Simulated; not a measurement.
## MgF2 (P4_2/mnm): V_F-Lu_Mg, q = +2

Aim: the structure, spin and electronic states of V_F-Lu_Mg in MgF2 (P4_2/mnm) with charge +2. The model is a cell of 72 host atoms with 1 site emptied and Lu put on another atom's site.

Calculated with an electronic-structure code; plane-wave PAW DFT, PBEsol; relaxation and single points of a defect supercell at fixed charge in a uniform background.

**1. The starting structure**

The cell holds 71 atoms: 23 Mg, 47 F and 1 Lu. Cell: a = 9.279 Å, b = 9.279 Å, c = 9.191 Å, α = 90.0°, β = 90.0°, γ = 90.0°. It derives from MgF2 (space group P4_2/mnm). Nearest the centre at fractional (0.326, 0.674, 0.500): Lu25 at 1.00 Å, F28 at 2.24 Å, F32 at 2.24 Å, F27 at 2.24 Å, F34 at 2.24 Å, Mg61 at 2.75 Å, Mg67 at 2.75 Å, F29 at 2.99 Å. The cell carries charge +2.

The host's dielectric constants go in as inputs: (2.03, 2.03, 2.06) for the electrons alone, (5.73, 5.73, 4.84) with the ions, from a response run on this crystal (DFPT, PBEsol) at that run's own cell.

The cell's shortest repeat is 9.2 Å.

**2. Geometry, PBEsol**

Random displacements of about 0.05 Å break the site symmetry at the start, so that the relaxation can reach a distorted minimum if there is one. Forces are taken at one point at (¼, ¼, ¼). The cell holds 2 electrons fewer than the neutral one, with a uniform background that keeps it neutral on the whole.

File qp2.relax/input.yaml:

```yaml
crystal:
  lattice:
    - [9.27873723, 0.0, 0.0]
    - [0.0, 9.27873723, 0.0]
    - [0.0, 0.0, 9.19092355]
  atoms:
    - { symbol: Mg, position: [0.25, 0.25, 0.16666667] }
    - { symbol: Mg, position: [0.0, 0.0, 0.0] }
    - { symbol: F, position: [0.34826869, 0.34826869, 0.0] }
    - { symbol: F, position: [0.40173131, 0.09826869, 0.16666667] }
    - { symbol: F, position: [0.15173131, 0.15173131, 0.0] }
    - { symbol: F, position: [0.09826869, 0.40173131, 0.16666667] }
    - { symbol: Mg, position: [0.25, 0.25, 0.5] }
    - { symbol: Mg, position: [0.0, 0.0, 0.33333333] }
    - { symbol: F, position: [0.34826869, 0.34826869, 0.33333333] }
    - { symbol: F, position: [0.40173131, 0.09826869, 0.5] }
    - { symbol: F, position: [0.15173131, 0.15173131, 0.33333333] }
    - { symbol: F, position: [0.09826869, 0.40173131, 0.5] }
    - { symbol: Mg, position: [0.25, 0.25, 0.83333333] }
    - { symbol: Mg, position: [0.0, 0.0, 0.66666667] }
    - { symbol: F, position: [0.34826869, 0.34826869, 0.66666667] }
    - { symbol: F, position: [0.40173131, 0.09826869, 0.83333333] }
    - { symbol: F, position: [0.15173131, 0.15173131, 0.66666667] }
    - { symbol: F, position: [0.09826869, 0.40173131, 0.83333333] }
    - { symbol: Mg, position: [0.25, 0.75, 0.16666667] }
    - { symbol: Mg, position: [0.0, 0.5, 0.0] }
    - { symbol: F, position: [0.34826869, 0.84826869, 0.0] }
    - { symbol: F, position: [0.40173131, 0.59826869, 0.16666667] }
    - { symbol: F, position: [0.15173131, 0.65173131, 0.0] }
    - { symbol: F, position: [0.09826869, 0.90173131, 0.16666667] }
    - { symbol: Lu, position: [0.25, 0.75, 0.5] }
    - { symbol: Mg, position: [0.0, 0.5, 0.33333333] }
    - { symbol: F, position: [0.34826869, 0.84826869, 0.33333333] }
    - { symbol: F, position: [0.15173131, 0.65173131, 0.33333333] }
    - { symbol: F, position: [0.09826869, 0.90173131, 0.5] }
    - { symbol: Mg, position: [0.25, 0.75, 0.83333333] }
    - { symbol: Mg, position: [0.0, 0.5, 0.66666667] }
    - { symbol: F, position: [0.34826869, 0.84826869, 0.66666667] }
    - { symbol: F, position: [0.40173131, 0.59826869, 0.83333333] }
    - { symbol: F, position: [0.15173131, 0.65173131, 0.66666667] }
    - { symbol: F, position: [0.09826869, 0.90173131, 0.83333333] }
    - { symbol: Mg, position: [0.75, 0.25, 0.16666667] }
    - { symbol: Mg, position: [0.5, 0.0, 0.0] }
    - { symbol: F, position: [0.84826869, 0.34826869, 0.0] }
    - { symbol: F, position: [0.90173131, 0.09826869, 0.16666667] }
    - { symbol: F, position: [0.65173131, 0.15173131, 0.0] }
    - { symbol: F, position: [0.59826869, 0.40173131, 0.16666667] }
    - { symbol: Mg, position: [0.75, 0.25, 0.5] }
    - { symbol: Mg, position: [0.5, 0.0, 0.33333333] }
    - { symbol: F, position: [0.84826869, 0.34826869, 0.33333333] }
    - { symbol: F, position: [0.90173131, 0.09826869, 0.5] }
    - { symbol: F, position: [0.65173131, 0.15173131, 0.33333333] }
    - { symbol: F, position: [0.59826869, 0.40173131, 0.5] }
    - { symbol: Mg, position: [0.75, 0.25, 0.83333333] }
    - { symbol: Mg, position: [0.5, 0.0, 0.66666667] }
    - { symbol: F, position: [0.84826869, 0.34826869, 0.66666667] }
    - { symbol: F, position: [0.90173131, 0.09826869, 0.83333333] }
    - { symbol: F, position: [0.65173131, 0.15173131, 0.66666667] }
    - { symbol: F, position: [0.59826869, 0.40173131, 0.83333333] }
    - { symbol: Mg, position: [0.75, 0.75, 0.16666667] }
    - { symbol: Mg, position: [0.5, 0.5, 0.0] }
    - { symbol: F, position: [0.84826869, 0.84826869, 0.0] }
    - { symbol: F, position: [0.90173131, 0.59826869, 0.16666667] }
    - { symbol: F, position: [0.65173131, 0.65173131, 0.0] }
    - { symbol: F, position: [0.59826869, 0.90173131, 0.16666667] }
    - { symbol: Mg, position: [0.75, 0.75, 0.5] }
    - { symbol: Mg, position: [0.5, 0.5, 0.33333333] }
    - { symbol: F, position: [0.84826869, 0.84826869, 0.33333333] }
    - { symbol: F, position: [0.90173131, 0.59826869, 0.5] }
    - { symbol: F, position: [0.65173131, 0.65173131, 0.33333333] }
    - { symbol: F, position: [0.59826869, 0.90173131, 0.5] }
    - { symbol: Mg, position: [0.75, 0.75, 0.83333333] }
    - { symbol: Mg, position: [0.5, 0.5, 0.66666667] }
    - { symbol: F, position: [0.84826869, 0.84826869, 0.66666667] }
    - { symbol: F, position: [0.90173131, 0.59826869, 0.83333333] }
    - { symbol: F, position: [0.65173131, 0.65173131, 0.66666667] }
    - { symbol: F, position: [0.59826869, 0.90173131, 0.83333333] }
  host:
    repeats: [2, 2, 3]
    atoms:
      - { symbol: Mg, position: [0.5, 0.5, 0.5] }
      - { symbol: Mg, position: [0.0, 0.0, 0.0] }
      - { symbol: F, position: [0.69653738, 0.69653738, 0.0] }
      - { symbol: F, position: [0.80346262, 0.19653738, 0.5] }
      - { symbol: F, position: [0.30346262, 0.30346262, 0.0] }
      - { symbol: F, position: [0.19653738, 0.80346262, 0.5] }
total_charge: 2
basis:
  ecutwfc: 420
  xc_grid: 2
hamiltonian:
  xc: pbesol
  pseudopotentials: { kind: paw, paw: { folder: soft_1 }, xc_functional: pbe }
kpoints:
  mp_grid: { grid: [1, 1, 1], shift: [0.25, 0.25, 0.25] }
scf:
  occupations: { method: fixed }
  max_iter: 80
output:
  forces: true
  charged_corrections:
    epsilon: [2.03, 2.03, 2.06]
    static_epsilon: [5.73, 5.73, 4.84]
    defect_position: [0.325866, 0.674134, 0.5]
relax:
  f_tol: 0.02
  max_steps: 80
  random_displacement: { amplitude: 0.05, seed: 591 }
checkpoint:
  write: "../qp2.relax.run"
  compress: false
  write_wavefunctions: true
  write_every: 100000
```

The run is started by

```bash
> dft run input.yaml --threads 4 --pin off --max-ram 15073MiB --backend cpu --events-out ev --progress --plain --runs-dir out
```

Numbers of over 12 decimals in the logs are rounded to 6 here.

The log of the run:

```text
[... repeated set-up lines and file paths are left out, and long positions are rounded to six places ...]
Engine: dft, aarch64-unknown-linux-gnu
Pseudopotentials: kind: paw
Pseudopotential: Mg, paw, valence charge 10, recommended cutoff 420 eV (normal), soft_1/Mg.paw
Pseudopotential: F, paw, valence charge 7, recommended cutoff 420 eV (normal), soft_1/F.paw
Pseudopotential: Lu, paw, valence charge 25, recommended cutoff 420 eV (normal), soft_1/Lu.paw
Functional definition: PBEsol
  exchange = pbesol_x
  correlation = pbesol_c
Crystal: 71 atoms, lattice volume = 791.292 Å³
Basis set: ecut = 420 eV, 15483 PW (Γ), exchange–correlation on 128×128×128 points (8 copies of the dense FFT grid, shifted against one another)
Bands: 362, of which v1, the nominal top of the filled ones, is band 291 counted from 1 (290 counted from 0)
Symmetry: 1 space group operations
k-points: 1
Non-local potential: Mg, projectors of the file, l = 0: 3, l = 1: 2, l = 2: 1
Non-local potential: F, projectors of the file, l = 0: 2, l = 1: 2, l = 2: 1
Non-local potential: Lu, projectors of the file, l = 0: 3, l = 1: 2, l = 2: 2, l = 3: 3
PAW form: soft (Blöchl's): semilocal exchange-correlation on the pseudo side does not see the compensation charge
PAW frozen core: Mg, regenerated for the run's functional, and the local potential with it (the file was generated under x = pbe(κ = 0.804, μ = 0.219515), c = pbe(β = 0.066725))
PAW frozen core: F, regenerated for the run's functional, and the local potential with it (the file was generated under x = pbe(κ = 0.804, μ = 0.219515), c = pbe(β = 0.066725))
PAW frozen core: Lu, regenerated for the run's functional, and the local potential with it (the file was generated under x = pbe(κ = 0.804, μ = 0.219515), c = pbe(β = 0.066725))
PAW one-centre angular grid: Mg, 110 points (default); XC on 64 Gauss nodes
PAW one-centre angular grid: F, 110 points (default); XC on 64 Gauss nodes
PAW one-centre angular grid: Lu, 590 points (default); XC on 64 Gauss nodes
Initial density: superposition of atomic densities (chi_scale 0.1, normalization cell, long waves kept (reshape's long-wave potential 0.85 eV rms))
Initial wavefunctions: pseudopotential atomic-orbital guess
Functional: x = pbesol(κ = 0.804, μ = 0.123457), c = pbesol(β = 0.046)
SCF iter   1: F=—  HF=-96407.441421 eV  |F-HF|=—  |Δ(HF+E_count)|=         —  Δρ=1.99e-1  dr2=6.55e2  ethr=3.10e-3  ⟨swp⟩=3.0  Hψ=1130  notcnv=0  defer=67
preconditioner: auto → Resta (q_TF=auto, 2.592 Å⁻¹)  ε∞=3.1  [insulator: Δε(μ)=0.093 eV  Ē_g=17.874 eV  n_scr=250 (ndim 8)  ℏωp=26.1 eV  f_vac=0.004  ε∞_Penn≈3.1]
SCF iter   2: F=—  HF=-96449.220732 eV  |F-HF|=—  |Δ(HF+E_count)|=    4.18e1  Δρ=5.61e-1  dr2=3.00e3  ethr=3.10e-3  ⟨swp⟩=5.0  Hψ=833  notcnv=0  defer=68  recentre
SCF iter   3: F=—  HF=-96374.450374 eV  |F-HF|=—  |Δ(HF+E_count)|=    7.48e1  Δρ=1.15e-1  dr2=9.42e1  ethr=3.10e-3  ⟨swp⟩=4.0  Hψ=872  notcnv=0  defer=67
SCF iter   4: F=—  HF=-96357.147572 eV  |F-HF|=—  |Δ(HF+E_count)|=    1.73e1  Δρ=8.20e-2  dr2=4.50e1  ethr=3.10e-3  ⟨swp⟩=3.0  Hψ=664  notcnv=0  defer=67
SCF iter   5: F=—  HF=-96342.409420 eV  |F-HF|=—  |Δ(HF+E_count)|=    1.47e1  Δρ=3.92e-2  dr2=1.12e1  ethr=3.10e-3  ⟨swp⟩=3.0  Hψ=812  notcnv=0  defer=67
SCF iter   6: F=—  HF=-96338.859399 eV  |F-HF|=—  |Δ(HF+E_count)|=    3.55e0  Δρ=1.33e-2  dr2=1.27e0  ethr=1.92e-3  ⟨swp⟩=3.0  Hψ=662  notcnv=0  defer=68
SCF iter   7: F=—  HF=-96338.524823 eV  |F-HF|=—  |Δ(HF+E_count)|=   3.35e-1  Δρ=5.80e-3  dr2=2.45e-1  ethr=2.17e-4  ⟨swp⟩=3.0  Hψ=664  notcnv=0  defer=69
SCF iter   8: F=—  HF=-96338.476867 eV  |F-HF|=—  |Δ(HF+E_count)|=   4.80e-2  Δρ=3.02e-3  dr2=7.07e-2  ethr=4.21e-5  ⟨swp⟩=4.0  Hψ=571  notcnv=0  defer=69
SCF iter   9: F=—  HF=-96338.467136 eV  |F-HF|=—  |Δ(HF+E_count)|=   9.73e-3  Δρ=1.40e-3  dr2=2.48e-2  ethr=1.22e-5  ⟨swp⟩=3.0  Hψ=660  notcnv=0  defer=69
SCF iter  10: F=—  HF=-96338.464513 eV  |F-HF|=—  |Δ(HF+E_count)|=   2.62e-3  Δρ=9.46e-4  dr2=1.58e-2  ethr=4.25e-6  ⟨swp⟩=3.0  Hψ=570  notcnv=0  defer=69
SCF iter  11: F=—  HF=-96338.458932 eV  |F-HF|=—  |Δ(HF+E_count)|=   5.58e-3  Δρ=4.62e-4  dr2=3.09e-3  ethr=2.72e-6  ⟨swp⟩=3.0  Hψ=500  notcnv=0  defer=69
SCF iter  12: F=—  HF=-96338.459678 eV  |F-HF|=—  |Δ(HF+E_count)|=   7.45e-4  Δρ=2.64e-4  dr2=3.31e-4  ethr=5.31e-7  ⟨swp⟩=3.0  Hψ=633  notcnv=0  defer=69
SCF iter  13: F=—  HF=-96338.459628 eV  |F-HF|=—  |Δ(HF+E_count)|=   5.02e-5  Δρ=1.56e-4  dr2=1.15e-4  ethr=5.68e-8  ⟨swp⟩=2.0  Hψ=658  notcnv=0  defer=69
SCF iter  14: F=-96338.459599 eV  HF=-96338.459596 eV  |F-HF|=2.48e-6  |Δ(HF+E_count)|=   3.14e-5  Δρ=2.46e-5  dr2=4.38e-6  ethr=1.72e-9  ⟨swp⟩=3.0  Hψ=1420  notcnv=0
SCF 1 converged in 14 iterations: F = -96338.459599 eV  dr2 = 4.38e-6
  greatest PAW one-centre occupation: 1.000 electrons in one spin orbital (limit 2), on the Mg atom at site 36 (counted from 0), in its partial waves of l = 0
relax step   1: F+E_penalty+E_count = -96338.45959855 eV  Δ(F+E_penalty+E_count) = +0.000e0 eV  max|allowed force component| = 2.839e0 eV/Å  Δτ_max = 0.0000 Å  (14 SCF iters, dr2 threshold 1.00e-5 eV, accepted)
[... the SCF cycles and remarks between the steps are left out from here to the last step ...]
relax step   2: F+E_penalty+E_count = -96340.79362505 eV  Δ(F+E_penalty+E_count) = -2.334e0 eV  max|allowed force component| = 1.238e0 eV/Å  Δτ_max = 0.1987 Å  (7 SCF iters, dr2 threshold 1.00e-4 eV, accepted)
relax step   3: F+E_penalty+E_count = -96341.62573534 eV  Δ(F+E_penalty+E_count) = -8.321e-1 eV  max|allowed force component| = 1.857e-1 eV/Å  Δτ_max = 0.1938 Å  (8 SCF iters, dr2 threshold 9.57e-5 eV, accepted)
relax step   4: F+E_penalty+E_count = -96341.67483485 eV  Δ(F+E_penalty+E_count) = -4.910e-2 eV  max|allowed force component| = 3.283e-2 eV/Å  Δτ_max = 0.0624 Å  (7 SCF iters, dr2 threshold 2.15e-6 eV, accepted)
SCF iter   1: F=—  HF=-96341.675242 eV  |F-HF|=—  |Δ(HF+E_count)|=         —  Δρ=1.13e-3  dr2=3.92e-3  ethr=1.43e-5  ⟨swp⟩=5.0  Hψ=697  notcnv=0  defer=69
SCF iter   2: F=—  HF=-96341.674784 eV  |F-HF|=—  |Δ(HF+E_count)|=   4.58e-4  Δρ=5.74e-4  dr2=1.04e-3  ethr=6.73e-7  ⟨swp⟩=2.0  Hψ=390  notcnv=0  defer=69
SCF iter   3: F=—  HF=-96341.674740 eV  |F-HF|=—  |Δ(HF+E_count)|=   4.43e-5  Δρ=1.04e-4  dr2=5.32e-5  ethr=1.79e-7  ⟨swp⟩=2.0  Hψ=568  notcnv=0  defer=68
SCF iter   4: F=—  HF=-96341.676532 eV  |F-HF|=—  |Δ(HF+E_count)|=   1.79e-3  Δρ=4.71e-5  dr2=1.10e-5  ethr=9.14e-9  ⟨swp⟩=3.0  Hψ=587  notcnv=0  defer=63
SCF iter   5: F=—  HF=-96341.676525 eV  |F-HF|=—  |Δ(HF+E_count)|=   7.23e-6  Δρ=2.67e-5  dr2=3.40e-6  ethr=1.89e-9  ⟨swp⟩=3.0  Hψ=724  notcnv=0  defer=63
SCF iter   6: F=—  HF=-96341.676525 eV  |F-HF|=—  |Δ(HF+E_count)|=   2.15e-8  Δρ=6.88e-6  dr2=4.01e-7  ethr=5.84e-10  ⟨swp⟩=2.0  Hψ=494  notcnv=0  defer=63
SCF iter   7: F=-96341.676525 eV  HF=-96341.676525 eV  |F-HF|=1.99e-8  |Δ(HF+E_count)|=   2.02e-7  Δρ=2.08e-6  dr2=4.31e-8  ethr=1.72e-11  ⟨swp⟩=4.0  Hψ=1138  notcnv=0
SCF 5 converged in 7 iterations: F = -96341.676525 eV  dr2 = 4.31e-8
relax step   5: F+E_penalty+E_count = -96341.67652544 eV  Δ(F+E_penalty+E_count) = -1.691e-3 eV  max|allowed force component| = 9.988e-3 eV/Å  Δτ_max = 0.0233 Å  (7 SCF iters, accepted)
NSCF: frozen V_eff on 1 k-points
the band table was solved once a step of the walk had ended and its energy, with any forces and stress, was formed, with the checks that follow a solve (1509 applications of the Hamiltonian). They found nothing against the state; [...]
SCF converged after 7 iterations
Free energy (F): -96341.676525 eV
Harris-Foulkes:  -96341.676525 eV  (|F-HF|=1.99e-8)
Internal energy: -96341.676525 eV  (E = F + TS)
E sigma→0 (E₀):  -96341.676525 eV
Fermi energy:    2.548168 eV
--- Per-component energies (eV) ---
  E_band       = -9540.673707
  E_kinetic    = 11381.677904
  E_local      = -72206.331164  (includes V_loc(G=0)·N_el)
  E_nonlocal   = 9288.456263
  E_hartree    = 25890.058313
  E_xc         = -4397.385081
  E_vxc        = -5665.187146  (∫ρ·V_xc dr)
  E_paw        = -23285.452234  (= ΣΔE_a)
  E_vpaw       = -4119.439576  (= ΣTr[D̂ρ^β])
  E_aug_tail   = 0.029117  (compensation charges beyond the density's cutoff)
  E_ewald      = -43017.270167
  E_core_change = 4.540523  (= ΣΔE_core)
  E_smearing   = -0.000000  (= −TS)
  E_closure    = 0.000000  (closes the sum)
  E_deformation_potential = 26.314119  (in the stress; not in F)
  Σ components = -96341.676525   (vs F -96341.676525, Δ=0.00e0)
--- Forces (eV/Å), atoms counted from 1 ---
  atom   1  Mg     0.00022526     0.00049346     0.00063289
  atom   2  Mg     0.00235884    -0.00246828    -0.00003585
  [... 16 atoms left out ...]
  atom  19  Mg     0.00061830    -0.00060341    -0.00031350
  [... 5 atoms left out ...]
  atom  25  Lu    -0.00910266     0.00998786     0.00004757
  [... 1 atom left out ...]
  atom  27  F      0.00603873     0.00325224    -0.00636407
  atom  28  F     -0.00347407    -0.00626909    -0.00683032
  atom  29  F      0.00034501    -0.00012383     0.00009630
  [... 2 atoms left out ...]
  atom  32  F      0.00596512     0.00331862     0.00651182
  atom  33  F      0.00110388    -0.00107868     0.00138066
  atom  34  F     -0.00316690    -0.00629383     0.00690959
  [... 26 atoms left out ...]
  atom  61  Mg    -0.00174656     0.00177107     0.00208264
  [... 5 atoms left out ...]
  atom  67  Mg    -0.00201852     0.00213997    -0.00211078
  [... 4 atoms left out ...]
  max |Σ_I F_I| component: 4.39e-5 eV/Å
--- Charged-cell corrections in eV (Makov–Payne, q = +2.000 e, ε = [5.730, 5.730, 4.840]) ---
  F (periodic)     = -96341.676525  (uncorrected; the corrections below are reported, never added to it)
  E_corr1          = +1.627891  (monopole, q²α_M/2ε̄L, of the cell on which ε is isotropic)
  F Makov-Payne    = -96340.048635  (F + E_corr1; no measured alignment; for a localised charge, not one spread in a band: unchecked)
  no potential alignment in this run, which stands beside a crystal: run the host's input off dft write-host-input, and read the two finished runs by dft place-levels (neither reads a slab, a wire or a sheet, whose cell leaves a vacuum)
--- Band table (eV) ---
  k-point 0: bands = ["-68.2771", "-68.2768", "-68.1111", "-68.1089", [... 354 left out ...] "17.9987", "18.0450", "18.0710", "18.1039"]
--- Relaxed structure (5 steps of the walk, 5 accepted, 0 SCFs on fresh bases) ---
  F+E_penalty+E_count = -96341.67652544 eV   max|allowed force component| = 9.988e-3 eV/Å
  atoms:
    - { symbol: Mg, position: [0.249557, 0.249238, 0.165437] }
    - { symbol: Mg, position: [0.006924, -0.007069, -0.000360] }
    [... 16 atoms left out ...]
    - { symbol: Mg, position: [0.253628, 0.746207, 0.158078] }
    [... 5 atoms left out ...]
    - { symbol: Lu, position: [0.229827, 0.770286, 0.499635] }
    [... 1 atom left out ...]
    - { symbol: F, position: [0.361063, 0.837721, 0.327855] }
    - { symbol: F, position: [0.162190, 0.638899, 0.328019] }
    - { symbol: F, position: [0.078213, 0.921617, 0.499636] }
    [... 2 atoms left out ...]
    - { symbol: F, position: [0.361078, 0.837700, 0.671415] }
    - { symbol: F, position: [0.405036, 0.594760, 0.829492] }
    - { symbol: F, position: [0.162169, 0.638912, 0.671252] }
    [... 26 atoms left out ...]
    - { symbol: Mg, position: [0.516480, 0.483361, 0.314982] }
    [... 5 atoms left out ...]
    - { symbol: Mg, position: [0.516493, 0.483347, 0.684305] }
    [... 4 atoms left out ...]
```

The job ended after 82 s (4 threads of Arm Neoverse V2, shared host; peak memory 1.8 GiB).

Step by step:

```
step  energy less that of the first step (eV)  largest force component (eV/Å)
   1                                   0.0000                          2.8395
   2                                  -2.3340                          1.2375
   3                                  -3.1661                          0.1857
   4                                  -3.2152                          0.0328
   5                                  -3.2169                          0.0100
```

The atoms that moved most (Å, from the sites as typed, ahead of the random displacement, the mean shift of all atoms taken out):

```
atom      dx      dy      dz  length
Mg67   0.151  -0.152   0.165   0.271
Mg61   0.151  -0.152  -0.165   0.271
Lu25  -0.189   0.191   0.000   0.269
 F29  -0.188   0.187   0.000   0.265
 Mg8  -0.139   0.139  -0.056   0.204
Mg14  -0.139   0.139   0.056   0.204
 F32   0.117  -0.095   0.047   0.158
 F27   0.117  -0.095  -0.047   0.158
```

The largest force component ends at 0.0100 eV/Å, within the tolerance of 0.02 eV/Å. The energy fell by 3.22 eV, counted from the randomly displaced start.

The atoms nearest to the centre after the run:

```
atom  distance (Å)
Lu25         1.261
 F34         2.212
 F32         2.212
 F28         2.216
 F27         2.217
Mg67         3.022
Mg61         3.025
 F33         3.202
 F22         3.208
 F29         3.249
```

(Part 1 of 2 ends here.)

[Logs are printed without paths, hosts, clocks, repeated set-up lines and the standing remarks that a program may print on its own settings, such as how far it seeks lower states.]

[Hosts, paths, dates, database ids (printed as entryN), source tags and the programs' standing remarks are cut or masked in the printed files.]

[A defect's name tells the site on which it was built; relaxed atoms can leave that site.]

[For some hosts the program warned that the k-mesh of the response run may be too coarse for force constants and the static dielectric constant; such warnings are not shown here.]
